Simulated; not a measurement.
# La2FeCoO6: which magnetic order is lowest

Wanted: the moments of La2FeCoO6 and the energy of each order that was tried.

Program: an electronic-structure code. Level of theory: PBEsol with U = 3.5 eV on Co d and U = 4.5 eV on Fe d; plane-wave spin-polarised DFT, collinear, default PAW files, self-consistent single point. Results are calculated unless marked as measured.

**1. Set-up**

The structure is monoclinic, space group P2_1/c (No. 14). Conventional cell: a = 5.566 Å, b = 5.501 Å, c = 9.666 Å, α = 90.00°, β = 124.36°, γ = 90.00°. Nearest to La lie 9 O at 2.39 to 2.98 Å. Fe has 6 O at 1.99 to 2.03 Å nearest. Nearest to Co lie 6 O at 1.96 to 2.09 Å. O has 1 Fe at 1.99 Å and 1 Co at 2.09 Å and 3 La at 2.39 to 2.98 Å nearest. Nearest to O lie 1 Co at 1.96 Å and 1 Fe at 2.03 Å and 3 La at 2.48 to 2.85 Å. Nearest to O lie 1 Co at 1.98 Å and 1 Fe at 2.01 Å and 3 La at 2.47 to 2.90 Å. Farther neighbours and most contacts between anions are not listed.

**2. Run 1 (ferro ++++)**

The first start has every moment pointing the same way.

input.yaml reads:

```yaml
crystal:
  lattice:
    - [5.565949, 0.0, 0.0]
    - [0.0, 5.500676, 0.0]
    - [-5.454775, 0.0, 7.979862]
  atoms:
    - { symbol: La, position: [0.756527, 0.977395, 0.751351] }
    - { symbol: La, position: [0.243473, 0.477395, 0.748649] }
    - { symbol: La, position: [0.243473, 0.022605, 0.248649] }
    - { symbol: La, position: [0.756527, 0.522605, 0.251351] }
    - { symbol: Fe, position: [0.5, 0.0, 0.0], spin: 4.0 }
    - { symbol: Fe, position: [0.5, 0.5, 0.5], spin: 4.0 }
    - { symbol: Co, position: [0.0, 0.0, 0.5], spin: 3.0 }
    - { symbol: Co, position: [0.0, 0.5, 0.0], spin: 3.0 }
    - { symbol: O, position: [0.66766, 0.512248, 0.744459] }
    - { symbol: O, position: [0.33234, 0.012248, 0.755541] }
    - { symbol: O, position: [0.33234, 0.487752, 0.255541] }
    - { symbol: O, position: [0.66766, 0.987752, 0.244459] }
    - { symbol: O, position: [0.82062, 0.72808, 0.540969] }
    - { symbol: O, position: [0.17938, 0.22808, 0.959031] }
    - { symbol: O, position: [0.76814, 0.27782, 0.041512] }
    - { symbol: O, position: [0.23186, 0.77782, 0.458488] }
    - { symbol: O, position: [0.17938, 0.27192, 0.459031] }
    - { symbol: O, position: [0.82062, 0.77192, 0.040969] }
    - { symbol: O, position: [0.23186, 0.72218, 0.958488] }
    - { symbol: O, position: [0.76814, 0.22218, 0.541512] }
magnetization:
  spin_polarized: true
kpoints:
  mp_grid: { grid: [6, 6, 4] }
hamiltonian:
  xc: pbesol
  hubbard:
    sites:
      - { species: Co, l: d, u_eff: 3.5 }
      - { species: Fe, l: d, u_eff: 4.5 }
    projectors: ortho-atomic
scf:
  occupations: { method: fermi_dirac, width: 0.1 }
checkpoint:
  write: ground.run
  compress: false
  write_wavefunctions: false
  write_every: 100000
```

The run is started by

```console
$ dft run input.yaml --threads 32 --pin off --max-ram 92160MiB --backend cuda --events-out ev --progress --plain --runs-dir out --max-vram 78GiB
```

Numbers of over 12 decimals in the logs are rounded to 6 here.

The program printed:

```text
Engine: dft, aarch64-unknown-linux-gnu
Pseudopotentials: kind: paw
Pseudopotential: La, paw, valence charge 11, recommended cutoff 420 eV (normal), La.paw
Pseudopotential: Fe, paw, valence charge 16, recommended cutoff 420 eV (normal), Fe.paw
Pseudopotential: Co, paw, valence charge 17, recommended cutoff 420 eV (normal), Co.paw
Pseudopotential: O, paw, valence charge 6, recommended cutoff 420 eV (normal), O.paw
Functional definition: PBEsol
  exchange = pbesol_x
  correlation = pbesol_c
concurrent solve slots: 28 of 32 are kept, ahead of what memory takes: no pass of the eigensolver takes more rounds on 28
[...]
Crystal: 20 atoms, lattice volume = 244.315 Å³
Basis set: ecut = 420 eV, 4783 PW (Γ)
Bands: 118, of which v1, the nominal top of the filled ones, is band 91 counted from 1 (90 counted from 0)
Symmetry: 4 space group operations
Space group: P21/c (ITA 14), of the structure as read, at distance tolerance 6.3e-5 Å
Magnetic group: BNS 14.75 (UNI 82), of the structure as read, at distance tolerance 6.3e-5 Å
k-points: 56 of 144
Non-local potential: La, projectors of the file, l = 0: 3, l = 1: 2, l = 2: 2, l = 3: 3
Non-local potential: Fe, projectors of the file, l = 0: 3, l = 1: 2, l = 2: 3, l = 3: 1
Non-local potential: Co, projectors of the file, l = 0: 3, l = 1: 2, l = 2: 3, l = 3: 1
Non-local potential: O, projectors of the file, l = 0: 2, l = 1: 2, l = 2: 1
PAW form: soft (Blöchl's): semilocal exchange-correlation on the pseudo side does not see the compensation charge
PAW frozen core: La, regenerated for the run's functional, and the local potential with it (the file was generated under x = pbe(κ = 0.804, μ = 0.219515), c = pbe(β = 0.066725))
PAW frozen core: Fe, regenerated for the run's functional, and the local potential with it (the file was generated under x = pbe(κ = 0.804, μ = 0.219515), c = pbe(β = 0.066725))
PAW frozen core: Co, regenerated for the run's functional, and the local potential with it (the file was generated under x = pbe(κ = 0.804, μ = 0.219515), c = pbe(β = 0.066725))
PAW frozen core: O, regenerated for the run's functional, and the local potential with it (the file was generated under x = pbe(κ = 0.804, μ = 0.219515), c = pbe(β = 0.066725))
PAW one-centre angular grid: La, 590 points (default); XC on 64 Gauss nodes
PAW one-centre angular grid: Fe, 590 points (default); XC on 64 Gauss nodes
PAW one-centre angular grid: Co, 590 points (default); XC on 64 Gauss nodes
[...]
Initial density: superposition of atomic densities (chi_scale 0.1, normalization cell, long waves kept (reshape's long-wave potential 0.00 eV rms))
Starting moments: Σ|m| = 14 μB on 4 of 20 sites
Initial wavefunctions: pseudopotential atomic-orbital guess
[...]
Functional: x = pbesol(κ = 0.804, μ = 0.123457), c = pbesol(β = 0.046)
SCF iter   1: F=—  HF=-50468.583805 eV  |F-HF|=—  |Δ(HF+E_count)|=         —  Δρ=1.20e-1 (↑4.56e-2 ↓1.20e-1)  dr2=4.71e1  dr2_m=6.56e0  M=11.856 μB ∫|m|=12.239 μB  β_m=0.30  ethr=3.10e-3  ⟨swp⟩=4.0  Hψ=42067  notcnv=0
preconditioner: auto → Kerker (q_TF=auto, 2.598 Å⁻¹)  [metal: Δε(μ)=0.005 eV  Ē_g=9.662 eV  σ=0.100 eV  W_gap=0.01  n_scr=66 (ndim 8)  ℏωp=28.3 eV  f_vac=0.000  D(μ)=10.03/eV (n_scr^D=90)]
spin=Collinear: Kerker preconditioning applied to the charge; magnetization (m = ρ↑ − ρ↓) channel mixes plain (no charge-response kernel on spin).
SCF iter   2: F=—  HF=-50467.164709 eV  |F-HF|=—  |Δ(HF+E_count)|=    1.42e0  Δρ=1.07e-1 (↑3.46e-2 ↓1.07e-1)  dr2=3.14e1  dr2_m=5.32e0  M=16.207 μB ∫|m|=16.212 μB  β_m=1.00  ethr=3.10e-3  ⟨swp⟩=2.8  Hψ=30259  notcnv=0
[...]
SCF iter   6: F=—  HF=-50466.347671 eV  |F-HF|=—  |Δ(HF+E_count)|=   2.18e-1  Δρ=1.96e-2 (↑1.65e-2 ↓1.96e-2)  dr2=6.97e-2  dr2_m=7.08e-1  M=14.994 μB ∫|m|=15.035 μB  β_m=0.30  ethr=5.48e-4  ⟨swp⟩=2.4  Hψ=17394  notcnv=0  defer=314
Mixer restart at iter 6: flushing history
spin-set hold released at iteration 6 (site moments contracting): the magnetisation degrees of freedom join the quasi-Newton model from the next iteration; the mixer history was flushed
SCF iter   7: F=—  HF=-50466.676320 eV  |F-HF|=—  |Δ(HF+E_count)|=         —  Δρ=2.15e-2 (↑1.43e-2 ↓2.15e-2)  dr2=1.38e-1  dr2_m=6.93e-1  M=14.575 μB ∫|m|=14.644 μB  β_m=0.30  ethr=3.83e-5  ⟨swp⟩=2.2  Hψ=23898  notcnv=0  defer=725
Mixer restart at iter 7: flushing history
SCF iter   8: F=—  HF=-50466.936590 eV  |F-HF|=—  |Δ(HF+E_count)|=   2.60e-1  Δρ=1.94e-2 (↑1.37e-2 ↓1.94e-2)  dr2=1.12e-1  dr2_m=5.83e-1  M=14.266 μB ∫|m|=14.364 μB  β_m=0.43  ethr=3.83e-5  ⟨swp⟩=2.2  Hψ=23446  notcnv=0  defer=762
[...]
SCF iter  69: F=-50467.507988 eV  HF=-50467.507988 eV  |F-HF|=1.88e-8  |Δ(HF+E_count)|=   2.25e-7  Δρ=4.99e-6 (↑2.55e-6 ↓4.99e-6)  dr2=5.59e-8  dr2_m=1.14e-8  M=14.000 μB ∫|m|=14.140 μB  ethr=1.65e-11  ⟨swp⟩=2.0  Hψ=37432  notcnv=0
SCF 1 converged in 69 iterations: F = -50467.507988 eV  dr2 = 5.59e-8
  greatest PAW one-centre occupation: 1.002 electrons in one spin orbital (limit 2), on the Co atom at site 7 (counted from 0), in its partial waves of l = 1
concurrent solve slots: 28 of 32 are kept, ahead of what memory takes: no pass of the eigensolver takes more rounds on 28
[...]
Starting moments: Σ|m| = 14 μB on 4 of 20 sites; this step starts from the density that it was given
[...]
iter 1 solved again at ethr=3.08e-11 eV; its pass at ethr=5.49e-7 eV (dr2=5.60e-8 eV) is discarded
SCF iter   1: F=—  HF=-50467.507988 eV  |F-HF|=—  |Δ(HF+E_count)|=         —  Δρ=5.00e-6 (↑2.55e-6 ↓5.00e-6)  dr2=5.60e-8  dr2_m=1.14e-8  M=14.000 μB ∫|m|=14.140 μB  ethr=3.08e-11  ⟨swp⟩=1.0  Hψ=65941  notcnv=0
preconditioner: auto → Kerker (q_TF=auto, 2.598 Å⁻¹)  [metal: Δε(μ)=0.019 eV  Ē_g=10.957 eV  σ=0.100 eV  W_gap=0.05  n_scr=66 (ndim 8)  ℏωp=28.3 eV  f_vac=0.000  D(μ)=1.99/eV (n_scr^D=6)]
spin=Collinear: Kerker preconditioning applied to the charge; magnetization (m = ρ↑ − ρ↓) channel mixes plain (no charge-response kernel on spin).
SCF iter   2: F=—  HF=-50467.507989 eV  |F-HF|=—  |Δ(HF+E_count)|=   6.75e-7  Δρ=4.35e-5 (↑2.97e-5 ↓4.35e-5)  dr2=8.18e-6  dr2_m=7.44e-7  M=14.000 μB ∫|m|=14.141 μB  ethr=5.49e-7  ⟨swp⟩=1.0  Hψ=35280  notcnv=0
[...]
SCF iter   4: F=-50467.507990 eV  HF=-50467.507990 eV  |F-HF|=1.34e-9  |Δ(HF+E_count)|=   1.43e-7  Δρ=5.80e-7 (↑4.84e-7 ↓5.80e-7)  dr2=1.84e-9  dr2_m=1.68e-10  M=14.000 μB ∫|m|=14.140 μB  ethr=5.49e-11  ⟨swp⟩=2.0  Hψ=37436  notcnv=0
an SCF along what the orbitals of the run's state read of its open shells (or to have them read: on a GPU, or by another smearing), with the run's symmetry operations kept, reached no lower state that the run goes on to. This is no proof of a minimum
[...]
Symmetry: 2 space group operations
k-points: 76 of 144
[...]
iter 1 solved again at ethr=3.08e-11 eV; its pass at ethr=5.49e-7 eV (dr2=5.60e-8 eV) is discarded
SCF iter   1: F=—  HF=-50467.507988 eV  |F-HF|=—  |Δ(HF+E_count)|=         —  Δρ=5.00e-6 (↑2.55e-6 ↓5.00e-6)  dr2=5.60e-8  dr2_m=1.14e-8  M=14.000 μB ∫|m|=14.140 μB  ethr=3.08e-11  ⟨swp⟩=1.0  Hψ=89323  notcnv=0
[...]
SCF iter   2: F=—  HF=-50467.507998 eV  |F-HF|=—  |Δ(HF+E_count)|=   9.76e-6  Δρ=1.05e-4 (↑1.05e-4 ↓7.79e-5)  dr2=8.00e-5  dr2_m=3.75e-6  M=14.000 μB ∫|m|=14.140 μB  ethr=5.49e-7  ⟨swp⟩=1.2  Hψ=47906  notcnv=0
SCF iter   3: F=—  HF=-50467.507990 eV  |F-HF|=—  |Δ(HF+E_count)|=   8.29e-6  Δρ=2.22e-5 (↑2.22e-5 ↓1.31e-5)  dr2=4.99e-6  dr2_m=2.09e-7  M=14.000 μB ∫|m|=14.140 μB  ethr=5.41e-8  ⟨swp⟩=1.4  Hψ=36583  notcnv=0
SCF iter   4: F=—  HF=-50467.507990 eV  |F-HF|=—  |Δ(HF+E_count)|=   1.72e-7  Δρ=2.87e-6 (↑2.54e-6 ↓2.87e-6)  dr2=6.50e-8  dr2_m=2.26e-9  M=14.000 μB ∫|m|=14.140 μB  ethr=5.49e-11  ⟨swp⟩=3.0  Hψ=51826  notcnv=0
SCF iter   5: F=-50467.507990 eV  HF=-50467.507990 eV  |F-HF|=7.64e-10  |Δ(HF+E_count)|=  7.64e-10  Δρ=3.29e-7 (↑3.29e-7 ↓2.49e-7)  dr2=9.27e-10  dr2_m=3.22e-11  M=14.000 μB ∫|m|=14.140 μB  ethr=4.54e-11  ⟨swp⟩=1.4  Hψ=36564  notcnv=0
an SCF along what the orbitals of the run's state read of its open shells (or to have them read: on a GPU, or by another smearing), with 2 of the crystal's symmetry operations given up (76 k-points in place of 56), reached no lower state that the run goes on to. This is no proof of a minimum
SCF converged after 69 iterations
an eigenvalue changed by more than its tolerance at an iteration that met the thresholds in force, so the SCF went on 1 time: the last check found none over its tolerance
Magnetization: 14.0001 μB (98.0000 up, 84.0000 down)
Absolute magnetization: 14.1431 μB (∫|ρ↑−ρ↓|, with the PAW one-centre terms)
Spin contamination: 0.3165 ħ² per cell (⟨S²⟩ above its minimum at these occupations)
Per-site moments (μB) at R_I (Å): [(0.00639731, 0.986613), (0.00639731, 0.986613), (0.00639731, 0.986613), (0.00639731, 0.986613), (3.771582, 0.821920), (3.771582, 0.821920), (2.135771, 0.808033), (2.135771, 0.808033), (0.102630, 0.821920), (0.102630, 0.821920), (0.102630, 0.821920), (0.102630, 0.821920), (0.066539, 0.808033), (0.066539, 0.808033), (0.070193, 0.815095), (0.070193, 0. [...]
Free energy (F): -50467.507988 eV
Harris-Foulkes:  -50467.507988 eV  (|F-HF|=1.88e-8)
Internal energy: -50467.438315 eV  (E = F + TS)
E sigma→0 (E₀):  -50467.473152 eV
Entropy (-TS):   -0.069673 eV (-3.484 meV/atom)
Fermi energy:    12.234018 eV
--- Per-component energies (eV) ---
  E_band       = -1263.378711
  E_kinetic    = 4414.071145
  E_local      = -18271.199902  (includes V_loc(G=0)·N_el)
  E_nonlocal   = 2338.709330
  E_hartree    = 7471.433450
  E_xc         = -1967.879551
  E_vxc        = -2410.269300  (∫ρ·V_xc dr)
  E_hubbard    = 6.127480  (on-site DFT+U / exact-exchange correction)
  E_vhub       = -39.839685  (the Hubbard potential's part of the band-sum identity)
  E_paw        = -28771.001683  (= ΣΔE_a)
  E_vpaw       = -2237.728171  (= ΣTr[D̂ρ^β])
  E_aug_tail   = 0.030331  (compensation charges beyond the density's cutoff)
  E_ewald      = -15689.565650
  E_core_change = 1.836735  (= ΣΔE_core)
  E_smearing   = -0.069673  (= −TS)
  E_closure    = -0.000000  (closes the sum)
  Σ components = -50467.507988   (vs F -50467.507988, Δ=0.00e0)
Occupation matrices written to <dir>
```

The job ended after 70 s (1 × NVIDIA GB200 with 32 threads of Arm Neoverse V2, shared host; peak memory 6.6 GiB; 21 min of CPU time).

Site moment by atom:

| atom | site moment (μB) |
| --- | --- |
| La1 | 0.01 |
| La2 | 0.01 |
| La3 | 0.01 |
| La4 | 0.01 |
| Fe5 | 3.77 |
| Fe6 | 3.77 |
| Co7 | 2.14 |
| Co8 | 2.14 |
| O9 | 0.10 |
| O10 | 0.10 |
| O11 | 0.10 |
| O12 | 0.10 |
| O13 | 0.07 |
| O14 | 0.07 |
| O15 | 0.07 |
| O16 | 0.07 |
| O17 | 0.07 |
| O18 | 0.07 |
| O19 | 0.07 |
| O20 | 0.07 |

The run ends ferromagnetic, with moments up to 3.77 μB.

**3. Start 2: antiferro +−+−**

Opposed moments come next; the k mesh has the same density, so that energies compare.

The shells start from the occupation matrices of the lowest run so far, in the hope that the orders share one orbital state.

input.yaml reads:

```yaml
crystal:
  lattice:
    - [5.565949, 0.0, 0.0]
    - [0.0, 5.500676, 0.0]
    - [-5.454775, 0.0, 7.979862]
  atoms:
    - { symbol: La, position: [0.756527, 0.977395, 0.751351] }
    - { symbol: La, position: [0.243473, 0.477395, 0.748649] }
    - { symbol: La, position: [0.243473, 0.022605, 0.248649] }
    - { symbol: La, position: [0.756527, 0.522605, 0.251351] }
    - { symbol: Fe, position: [0.5, 0.0, 0.0], spin: 4.0 }
    - { symbol: Fe, position: [0.5, 0.5, 0.5], spin: -4.0 }
    - { symbol: Co, position: [0.0, 0.0, 0.5], spin: 3.0 }
    - { symbol: Co, position: [0.0, 0.5, 0.0], spin: -3.0 }
    - { symbol: O, position: [0.66766, 0.512248, 0.744459] }
    - { symbol: O, position: [0.33234, 0.012248, 0.755541] }
    - { symbol: O, position: [0.33234, 0.487752, 0.255541] }
    - { symbol: O, position: [0.66766, 0.987752, 0.244459] }
    - { symbol: O, position: [0.82062, 0.72808, 0.540969] }
    - { symbol: O, position: [0.17938, 0.22808, 0.959031] }
    - { symbol: O, position: [0.76814, 0.27782, 0.041512] }
    - { symbol: O, position: [0.23186, 0.77782, 0.458488] }
    - { symbol: O, position: [0.17938, 0.27192, 0.459031] }
    - { symbol: O, position: [0.82062, 0.77192, 0.040969] }
    - { symbol: O, position: [0.23186, 0.72218, 0.958488] }
    - { symbol: O, position: [0.76814, 0.22218, 0.541512] }
magnetization:
  spin_polarized: true
kpoints:
  mp_grid: { grid: [6, 6, 4] }
hamiltonian:
  xc: pbesol
  hubbard:
    occupation_matrices:
      a4_more:
        matrix:
          - [0.9702, -0.0126, -0.0023, -0.0009, 0.0009]
          - [-0.0126, 0.9919, -0.0009, -0.0002, -0.0004]
          - [-0.0023, -0.0009, 0.9954, -0.0014, 0.0067]
          - [-0.0009, -0.0002, -0.0014, 0.9963, 0.0057]
          - [0.0009, -0.0004, 0.0067, 0.0057, 0.9749]
      a4_less:
        matrix:
          - [0.3187, 0.046, 0.0018, 0.0072, -0.0042]
          - [0.046, 0.1352, 0.0011, 0.0006, 0.0004]
          - [0.0018, 0.0011, 0.1267, -0.003, -0.0237]
          - [0.0072, 0.0006, -0.003, 0.124, -0.0166]
          - [-0.0042, 0.0004, -0.0237, -0.0166, 0.3048]
      a5_more:
        matrix:
          - [0.9702, -0.0126, 0.0023, -0.0009, -0.0009]
          - [-0.0126, 0.9919, 0.0009, -0.0002, 0.0004]
          - [0.0023, 0.0009, 0.9954, 0.0014, 0.0067]
          - [-0.0009, -0.0002, 0.0014, 0.9963, -0.0057]
          - [-0.0009, 0.0004, 0.0067, -0.0057, 0.9749]
      a5_less:
        matrix:
          - [0.3187, 0.046, -0.0018, 0.0072, 0.0042]
          - [0.046, 0.1352, -0.0011, 0.0006, -0.0004]
          - [-0.0018, -0.0011, 0.1267, 0.003, -0.0237]
          - [0.0072, 0.0006, 0.003, 0.124, 0.0166]
          - [0.0042, -0.0004, -0.0237, 0.0166, 0.3048]
      a6_more:
        matrix:
          - [0.961, 0.0201, 0.005, -0.0042, 0.0066]
          - [0.0201, 0.9836, -0.0009, 0.0007, 0.0025]
          - [0.005, -0.0009, 0.9817, 0.0131, -0.0476]
          - [-0.0042, 0.0007, 0.0131, 0.9843, 0.0437]
          - [0.0066, 0.0025, -0.0476, 0.0437, 0.8328]
      a6_less:
        matrix:
          - [0.3041, 0.2488, -0.0938, 0.0732, -0.0161]
          - [0.2488, 0.8595, -0.0503, -0.054, -0.1157]
          - [-0.0938, -0.0503, 0.4048, -0.3906, -0.088]
          - [0.0732, -0.054, -0.3906, 0.6247, 0.1466]
          - [-0.0161, -0.1157, -0.088, 0.1466, 0.3132]
      a7_more:
        matrix:
          - [0.961, 0.0201, -0.005, -0.0042, -0.0066]
          - [0.0201, 0.9836, 0.0009, 0.0007, -0.0025]
          - [-0.005, 0.0009, 0.9817, -0.0131, -0.0476]
          - [-0.0042, 0.0007, -0.0131, 0.9843, -0.0437]
          - [-0.0066, -0.0025, -0.0476, -0.0437, 0.8328]
      a7_less:
        matrix:
          - [0.3041, 0.2488, 0.0938, 0.0732, 0.0161]
          - [0.2488, 0.8595, 0.0503, -0.054, 0.1157]
          - [0.0938, 0.0503, 0.4048, 0.3906, -0.088]
          - [0.0732, -0.054, 0.3906, 0.6247, -0.1466]
          - [0.0161, 0.1157, -0.088, -0.1466, 0.3132]
    sites:
      - { site: 4, l: d, u_eff: 4.5, starting_ns: [{ spin: up, occupation_matrix: a4_more }, { spin: down, occupation_matrix: a4_less }] }
      - { site: 5, l: d, u_eff: 4.5, starting_ns: [{ spin: up, occupation_matrix: a5_less }, { spin: down, occupation_matrix: a5_more }] }
      - { site: 6, l: d, u_eff: 3.5, starting_ns: [{ spin: up, occupation_matrix: a6_more }, { spin: down, occupation_matrix: a6_less }] }
      - { site: 7, l: d, u_eff: 3.5, starting_ns: [{ spin: up, occupation_matrix: a7_less }, { spin: down, occupation_matrix: a7_more }] }
    projectors: ortho-atomic
scf:
  occupations: { method: fermi_dirac, width: 0.1 }
  lower_state_search: "off"
checkpoint:
  write: ground.run
  compress: false
  write_wavefunctions: false
  write_every: 100000
```

The program printed:

```text
[...]
Crystal: 20 atoms, lattice volume = 244.315 Å³
Basis set: ecut = 420 eV, 4783 PW (Γ)
Bands: 118, of which v1, the nominal top of the filled ones, is band 91 counted from 1 (90 counted from 0)
Symmetry: 2 space group operations
[...]
k-points: 76 of 144
[...]
Starting moments: Σ|m| = 14 μB on 4 of 20 sites
Starting magnetic order: altermagnet, d-wave, bulk spin-momentum locking; spin-degenerate plane through Γ normal to [0 1 0] of the run's lattice
[...]
SCF iter   1: F=—  HF=-50469.315939 eV  |F-HF|=—  |Δ(HF+E_count)|=         —  Δρ=6.96e-2 (↑6.96e-2 ↓6.96e-2)  dr2=2.96e1  dr2_m=2.72e0  M=0.000 μB ∫|m|=12.462 μB  β_m=0.30  ethr=3.10e-3  ⟨swp⟩=4.0  Hψ=57080  notcnv=0
[...]
SCF iter   2: F=—  HF=-50466.805469 eV  |F-HF|=—  |Δ(HF+E_count)|=    2.51e0  Δρ=3.70e-2 (↑3.70e-2 ↓3.70e-2)  dr2=4.44e0  dr2_m=1.36e0  M=0.000 μB ∫|m|=13.666 μB  β_m=0.30  ethr=3.10e-3  ⟨swp⟩=3.0  Hψ=40032  notcnv=0
[...]
SCF iter   6: F=—  HF=-50467.124781 eV  |F-HF|=—  |Δ(HF+E_count)|=   4.36e-2  Δρ=6.28e-3 (↑6.26e-3 ↓6.28e-3)  dr2=1.71e-2  dr2_m=7.82e-2  M=0.000 μB ∫|m|=13.621 μB  β_m=0.30  ethr=5.89e-5  ⟨swp⟩=2.2  Hψ=34962  notcnv=0  defer=2049
[...]
SCF 1 converged in 48 iterations: F = -50467.309182 eV  dr2 = 1.03e-8
[...]
SCF converged after 48 iterations
[...]
--- Band table (eV; the first three rows and the last of 152) ---
[...]
Occupation matrices written to <dir>
```

Run time: 70 s. Hardware: 1 × NVIDIA GB200 with 32 threads; peak memory 5.9 GiB; 13 min of CPU time.

Site moment by atom:

| atom | site moment (μB) |
| --- | --- |
| La1 | 0.00 |
| La2 | 0.00 |
| La3 | 0.00 |
| La4 | 0.00 |
| Fe5 | 3.73 |
| Fe6 | -3.73 |
| Co7 | 1.97 |
| Co8 | -1.97 |
| O9 | -0.01 |
| O10 | 0.01 |
| O11 | -0.01 |
| O12 | 0.01 |
| O13 | -0.07 |
| O14 | 0.07 |
| O15 | 0.06 |
| O16 | -0.06 |
| O17 | -0.07 |
| O18 | 0.07 |
| O19 | 0.06 |
| O20 | -0.06 |

The program warns that the typed orbital occupations were not kept in this run.

The run ends antiferromagnetic, with moments up to 3.73 μB, 9.94 meV an atom above the first run in free energy.

[end of part 1 of 3]

[Logs and program files are shortened in this print: banners, set-up blocks, solver, clock and traceback lines can be left out without a mark of their own.]

[Logs are printed without paths, hosts, clocks, repeated set-up lines and the standing remarks that a program may print on its own settings, such as how far it seeks lower states.]

[Hosts, paths, dates, database ids (printed as entryN), source tags and the programs' standing remarks are cut or masked in the printed files.]

[Where a cell is said to come from a database of computed structures, the database is the Materials Project.]
